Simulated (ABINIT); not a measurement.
**CdS (Greenockite): one start, several treatments of the self-energy**

Wanted: the gap of CdS (Greenockite) under several approximations, with cost.

Method: PBE and many-body steps on it, plane waves, in ABINIT 10.8.3.

Most raw output is cut from this account.

The database entry behind the starting cell differs from later determinations by our own check (about 0.35 % long), so it need not match the best structure at ambient conditions.

### 1. Starting point

It takes space group P6_3mc (No. 186, hexagonal). Conventional cell: a = 4.150 Å, b = 4.150 Å, c = 6.737 Å, α = 90.00°, β = 90.00°, γ = 120.00°. Nearest to Cd lie 4 S at 2.53 to 2.54 Å. Nearest to S lie 4 Cd at 2.53 to 2.54 Å. Farther neighbours and most contacts between anions are not listed.

As a file:

```cif
data_structure
_symmetry_space_group_name_H-M 'P6_3mc'
_symmetry_Int_Tables_number 186
_cell_length_a 4.1500
_cell_length_b 4.1500
_cell_length_c 6.7370
_cell_angle_alpha 90.000
_cell_angle_beta 90.000
_cell_angle_gamma 120.000
_cell_volume 100.48
loop_
_atom_site_label
_atom_site_type_symbol
_atom_site_symmetry_multiplicity
_atom_site_Wyckoff_symbol
_atom_site_fract_x
_atom_site_fract_y
_atom_site_fract_z
_atom_site_occupancy
Cd1 Cd 2 b 0.33333 0.66667 0.00000 1
S1 S 2 b 0.33333 0.66667 0.37500 1
```

The cell and positions come from the Crystallography Open Database and are kept as given unless a step says otherwise.

### 2. Empty states on the mesh, 3×3×2 mesh, 181 bands

This step: ABINIT 10.8.3; DFT, PBE, plane waves, norm-conserving pseudopotentials.

The sums over transitions need many empty states on a uniform mesh; this step solves for them.

run.abi reads:

```
acell 3*1.0 Angstrom
rprim 
  4.149999999997 0.000000000001 0.000000000000
  -2.074999999999 3.594005425702 0.000000000000
  0.000000000000 0.000000000000 6.737000000000
ntypat 2
znucl 48 16
natom 4
typat 1 1 2 2
xred 
  0.333333333333 0.666666666667 0.000000000000
  0.666666666667 0.333333333333 0.500000000000
  0.333333333333 0.666666666667 0.375000000000
  0.666666666667 0.333333333333 0.875000000000
pp_dirpath "pseudos"
pseudos "Cd.upf, S.upf"
ecut 47
ngkpt 3 3 2
nshiftk 1
shiftk 0 0 0
kptopt 1
chksymbreak 0
iscf -2
irdden 1
istwfk *1
nband 181
nbdbuf 16
tolwfr 1e-09
nstep 60
prtvol 0
indata_prefix "in"
outdata_prefix "out"
tmpdata_prefix "tmp"
```

Run with:

```
$ OMP_NUM_THREADS=1 mpirun -n 6 abinit run.abi > log
```

Elapsed: 3.4 min, on 6 MPI ranks of Arm Neoverse N1, shared host; peak memory 0.78 GiB.

This step gave:

- gap: 1.175 eV
- k of the valence top: 0, 0, 0
- k of the conduction bottom: 0, 0, 0
- least direct gap: 1.175 eV
- k points computed: 6
- lowest point of the top converged band, above the valence top: 65.1593 eV

On this mesh the gap is 1.175 eV.

The density comes from a self-consistent run that is not shown.

### 3. Screening, 3×3×2 mesh, 165 bands, screening to 152.4 eV

The RPA dielectric matrix is built and inverted for each q.

This step: RPA screening on PBE, plane waves, norm-conserving pseudopotentials.

run.abi: that of step 2 with these lines changed.

```diff
@@ -22,10 +22,11 @@
 chksymbreak 0
-iscf -2
-irdden 1
 istwfk *1
-nband 181
-nbdbuf 16
-tolwfr 1e-09
-nstep 60
-prtvol 0
+occopt 1
+irdwfk 1
+optdriver 3
+nband 165
+ecuteps 5.6
+inclvkb 2
+awtr 1
+symchi 1
 indata_prefix "in"
```

Run with:

```
$ OMP_NUM_THREADS=1 mpirun -n 8 abinit run.abi > log
```

Elapsed: 2.6 min, on 8 MPI ranks; peak memory 2.9 GiB; 21 min of CPU time.

Numbers from this step:

```yaml
eps_infinity_with_local_fields_on_this_mesh_along_the_program_s_q_direction: 13.91
the_same_without_local_fields: 14.72
plasma_frequency: 26.71 eV
plane_waves_in_the_screening_matrix: 403
```

Local fields lower ε∞ by 6 %. On a Γ-centred mesh this coarse the value itself is usually too large, while a short band sum pulls it down.

### 4. G0W0, Godby-Needs plasmon pole

The self-energy is evaluated for the states that the input lists, and the levels follow from it, in one-shot runs by the linearised quasiparticle equation.

This step: G0W0 on PBE, plane waves, norm-conserving pseudopotentials.

run.abi: that of step 3 with these lines changed.

```diff
@@ -25,8 +25,15 @@
 irdwfk 1
-optdriver 3
+optdriver 4
 nband 165
+gwcalctyp 0
+ecutsigx 47
+symsigma 1
+nkptgw 1
+kptgw 
+  0.0000000000 0.0000000000 0.0000000000
+bdgw 
+  25 28
 ecuteps 5.6
-inclvkb 2
-awtr 1
-symchi 1
+irdscr 1
+ppmodel 1
 indata_prefix "in"
```

Wall time 16 s (8 MPI ranks); peak memory 2.1 GiB; 2 min of CPU time.

Numbers from this step:

```
G0W0 gap on the points computed              : 2.006 eV
starting gap on the mesh                     : 1.175 eV
k of the valence top                         : 0, 0, 0
k of the conduction bottom                   : 0, 0, 0
Z at the valence top                         : 0.778
Z at the conduction bottom                   : 0.812
least direct G0W0 gap on the computed points : 2.006 eV
```

The gap on the mesh goes from 1.18 eV to 2.01 eV, a correction of +0.83 eV.

### 5. G0W0, Hybertsen-Louie plasmon pole

run.abi: that of step 4 with these lines changed.

```diff
@@ -37,3 +37,3 @@
 irdscr 1
-ppmodel 1
+ppmodel 2
 indata_prefix "in"
```

Run time: 16 s. Hardware: 8 MPI ranks; peak memory 2 GiB; 2.1 min of CPU time.

This step gave:

```yaml
g0w0_gap_on_the_points_computed: 2.153 eV
starting_gap_on_the_mesh: 1.175 eV
k_of_the_valence_top: 0, 0, 0
k_of_the_conduction_bottom: 0, 0, 0
z_at_the_valence_top: 0.851
z_at_the_conduction_bottom: 0.865
least_direct_g0w0_gap_on_the_computed_points: 2.153 eV
```

Against G0W0 in ABINIT (3×3×2 mesh, 165 bands, screening to 152.4 eV, Godby-Needs plasmon pole), the gap moves by +0.147 eV.

### 6. G0W0, von der Linden-Horsch plasmon pole

run.abi: that of step 5 with these lines changed.

```diff
@@ -37,3 +37,3 @@
 irdscr 1
-ppmodel 2
+ppmodel 3
 indata_prefix "in"
```

The job ended after 19 s (8 MPI ranks; peak memory 1.9 GiB; 2.5 min of CPU time).

This step gave:

| Property | Result |
| --- | --- |
| G0W0 gap on the points computed | 1.979 eV |
| starting gap on the mesh | 1.175 eV |
| k of the valence top | 0, 0, 0 |
| k of the conduction bottom | 0, 0, 0 |
| least direct G0W0 gap on the computed points | 1.979 eV |

Against G0W0 in ABINIT (3×3×2 mesh, 165 bands, screening to 152.4 eV, Godby-Needs plasmon pole), the gap moves by −0.027 eV.

### 7. G0W0, Engel-Farid plasmon pole

run.abi: that of step 6 with these lines changed.

```diff
@@ -37,3 +37,3 @@
 irdscr 1
-ppmodel 3
+ppmodel 4
 indata_prefix "in"
```

Wall time 22 s (8 MPI ranks); peak memory 1.9 GiB.

This step gave:

* G0W0 gap on the points computed: 1.952 eV
* starting gap on the mesh: 1.175 eV
* k of the valence top: 0, 0, 0
* k of the conduction bottom: 0, 0, 0
* least direct G0W0 gap on the computed points: 1.952 eV

Against G0W0 in ABINIT (3×3×2 mesh, 165 bands, screening to 152.4 eV, Godby-Needs plasmon pole), the gap moves by −0.054 eV.

### 8. One-shot Hartree-Fock

This step: one-shot Hartree-Fock on PBE, plane waves, norm-conserving pseudopotentials.

run.abi: that of step 7 with these lines changed.

```diff
@@ -26,4 +26,4 @@
 optdriver 4
-nband 165
-gwcalctyp 0
+nband 30
+gwcalctyp 5
 ecutsigx 47
@@ -35,5 +35,4 @@
   25 28
-ecuteps 5.6
-irdscr 1
-ppmodel 4
+ixc_sigma 40
+fftgw 31
 indata_prefix "in"
```

The job ended after 6.8 s (8 MPI ranks; peak memory 1.4 GiB).

Numbers from this step:

| Item | Value |
| --- | --- |
| quasiparticle gap on the points computed | 8.226 eV |
| starting gap on the mesh | 1.175 eV |
| k of the valence top | 0, 0, 0 |
| k of the conduction bottom | 0, 0, 0 |
| least direct quasiparticle gap on the computed points | 8.226 eV |

Against G0W0 in ABINIT (3×3×2 mesh, 165 bands, screening to 152.4 eV, Godby-Needs plasmon pole), the gap moves by +6.220 eV.

### 9. Screening, 3×3×2 mesh, 165 bands, screening to 152.4 eV

This step: RPA screening on PBE, plane waves, norm-conserving pseudopotentials.

run.abi: that of step 8 with these lines changed.

```diff
@@ -25,14 +25,13 @@
 irdwfk 1
-optdriver 4
-nband 30
-gwcalctyp 5
-ecutsigx 47
-symsigma 1
-nkptgw 1
-kptgw 
-  0.0000000000 0.0000000000 0.0000000000
-bdgw 
-  25 28
-ixc_sigma 40
-fftgw 31
+optdriver 3
+nband 165
+ecuteps 5.6
+inclvkb 2
+awtr 1
+symchi 1
+gwcalctyp 2
+nfreqre 16
+freqremax 40 eV
+nfreqim 8
+spmeth 0
 indata_prefix "in"
```

The job ended after 12 min (8 MPI ranks; peak memory 3.3 GiB; 1.7 h of CPU time).

Numbers from this step:

```
ε∞ with local fields, on this mesh, along the program's q direction : 13.91
the same without local fields                                       : 14.72
plasma frequency                                                    : 26.71 eV
plane waves in the screening matrix                                 : 403
```

### 10. G0W0, contour deformation

This step: G0W0 on PBE, plane waves, norm-conserving pseudopotentials.

run.abi: that of step 9 with these lines changed.

```diff
@@ -25,13 +25,14 @@
 irdwfk 1
-optdriver 3
+optdriver 4
 nband 165
+gwcalctyp 2
+ecutsigx 47
+symsigma 1
+nkptgw 1
+kptgw 
+  0.0000000000 0.0000000000 0.0000000000
+bdgw 
+  25 28
 ecuteps 5.6
-inclvkb 2
-awtr 1
-symchi 1
-gwcalctyp 2
-nfreqre 16
-freqremax 40 eV
-nfreqim 8
-spmeth 0
+irdscr 1
 indata_prefix "in"
```

Elapsed: 15 s, on 8 MPI ranks; peak memory 2.7 GiB; 2 min of CPU time.

Numbers from this step:

| Property | Result |
| --- | --- |
| G0W0 gap on the points computed | 1.972 eV |
| starting gap on the mesh | 1.175 eV |
| k of the valence top | 0, 0, 0 |
| k of the conduction bottom | 0, 0, 0 |
| least direct G0W0 gap on the computed points | 1.972 eV |

Against G0W0 in ABINIT (3×3×2 mesh, 165 bands, screening to 152.4 eV, Godby-Needs plasmon pole), the gap moves by −0.034 eV.

### 11. Screening, 3×3×2 mesh, 165 bands, screening to 152.4 eV

This step: RPA screening on PBE, plane waves, norm-conserving pseudopotentials.

run.abi: that of step 10 with these lines changed.

```diff
@@ -25,14 +25,11 @@
 irdwfk 1
-optdriver 4
+optdriver 3
 nband 165
-gwcalctyp 2
-ecutsigx 47
-symsigma 1
-nkptgw 1
-kptgw 
-  0.0000000000 0.0000000000 0.0000000000
-bdgw 
-  25 28
 ecuteps 5.6
-irdscr 1
+inclvkb 2
+awtr 1
+symchi 1
+gwcalctyp 1
+nfreqre 0
+nfreqim 16
 indata_prefix "in"
```

Elapsed: 6.4 min, on 8 MPI ranks; peak memory 3.1 GiB; 51 min of CPU time.

This step gave:

```yaml
eps_infinity_with_local_fields_on_this_mesh_along_the_program_s_q_direction: 13.91
the_same_without_local_fields: 14.72
plasma_frequency: 26.71 eV
plane_waves_in_the_screening_matrix: 403
```

### 12. G0W0, analytic continuation

This step: G0W0 on PBE, plane waves, norm-conserving pseudopotentials.

run.abi: that of step 11 with these lines changed.

```diff
@@ -25,11 +25,16 @@
 irdwfk 1
-optdriver 3
+optdriver 4
 nband 165
+gwcalctyp 1
+ecutsigx 47
+symsigma 1
+nkptgw 1
+kptgw 
+  0.0000000000 0.0000000000 0.0000000000
+bdgw 
+  25 28
 ecuteps 5.6
-inclvkb 2
-awtr 1
-symchi 1
-gwcalctyp 1
-nfreqre 0
-nfreqim 16
+irdscr 1
+nomegasi 12
+omegasimax 25 eV
 indata_prefix "in"
```

Run time: 18 s. Hardware: 8 MPI ranks; peak memory 2.4 GiB.

This step gave:

| Property | Result |
| --- | --- |
| G0W0 gap on the points computed | 1.751 eV |
| starting gap on the mesh | 1.175 eV |
| k of the valence top | 0, 0, 0 |
| k of the conduction bottom | 0, 0, 0 |
| least direct G0W0 gap on the computed points | 1.751 eV |

Against G0W0 in ABINIT (3×3×2 mesh, 165 bands, screening to 152.4 eV, Godby-Needs plasmon pole), the gap moves by −0.255 eV.

### 13. The runs together

Times are wall times on 8 MPI ranks of Arm Neoverse N1, shared host, good to a factor of about two. A run's time includes the screening step that it read.

```csv
run,mesh,bands,screening cutoff (eV),DFT gap (eV),gap on the mesh (eV),direct (eV),ε∞ used,time
"G0W0, Godby-Needs plasmon pole",3×3×2,165,152.4,1.175,2.006,2.006,13.91,2.9 min
"G0W0, Hybertsen-Louie plasmon pole",3×3×2,165,152.4,1.175,2.153,2.153,13.91,2.9 min
"G0W0, von der Linden-Horsch plasmon pole",3×3×2,165,152.4,1.175,1.979,1.979,13.91,2.9 min
"G0W0, Engel-Farid plasmon pole",3×3×2,165,152.4,1.175,1.952,1.952,13.91,3 min
one-shot Hartree-Fock,3×3×2,-,-,1.175,8.226,8.226,-,6.8 s
"G0W0, contour deformation",3×3×2,165,152.4,1.175,1.972,1.972,13.91,13 min
"G0W0, analytic continuation",3×3×2,165,152.4,1.175,1.751,1.751,13.91,6.7 min
```

### 14. What came out

- G0W0, Godby-Needs plasmon pole: 2.006 eV
- G0W0, Hybertsen-Louie plasmon pole: 2.153 eV
- G0W0, von der Linden-Horsch plasmon pole: 1.979 eV
- G0W0, Engel-Farid plasmon pole: 1.952 eV
- one-shot Hartree-Fock: 8.226 eV
- G0W0, contour deformation: 1.972 eV
- G0W0, analytic continuation: 1.751 eV
- known limits: not at the basis limit; no spin-orbit coupling; coarse k mesh

**Reading.** G0W0, Hybertsen-Louie plasmon pole: +0.147 eV against G0W0, Godby-Needs plasmon pole. G0W0, von der Linden-Horsch plasmon pole: −0.027 eV against G0W0, Godby-Needs plasmon pole. G0W0, Engel-Farid plasmon pole: −0.054 eV against G0W0, Godby-Needs plasmon pole. One-shot Hartree-Fock: +6.220 eV against G0W0, Godby-Needs plasmon pole. G0W0, contour deformation: −0.034 eV against G0W0, Godby-Needs plasmon pole. G0W0, analytic continuation: −0.255 eV against G0W0, Godby-Needs plasmon pole. Bare exchange alone opens the gap to 8.23 eV; against G0W0, correlation takes back 6.22 eV. Bands and cutoff are finite, so the gap is not at the basis limit. The miss can reach some tenths of an eV and take either sign; the mesh is an error of its own. In the G0W0 runs levels were corrected at 1 k point alone, so a gap called «on the mesh» is the least over those, and an edge elsewhere would be missed. The 3×3×2 mesh is coarse for this cell, which bears on the long-range parts of exchange and screening. The many-body steps are scalar-relativistic: spin-orbit coupling is not in them.

[Paths, hosts, dates, memory and timing lines, banners, echoed tables and standing remarks are left out of the program output.]

[Logs are printed without paths, hosts, clocks, repeated set-up lines and the standing remarks that a program may print on its own settings, such as how far it seeks lower states.]

[Runs of the session that timed out or met a known fault of the program may be left out.]

[Hosts, paths, dates, database ids (printed as entryN), source tags and the programs' standing remarks are cut or masked in the printed files.]

[G0W0 gaps are taken among the corrected bands and points alone; a level outside them can change the order at an edge.]

[Where the unnamed code stands beside ABINIT at settings called matched, ABINIT's density can come from a denser mesh and the files from another edition; pairs whose starting gaps differed by over 0.03 eV were left out, so agreement reads better than it is.]
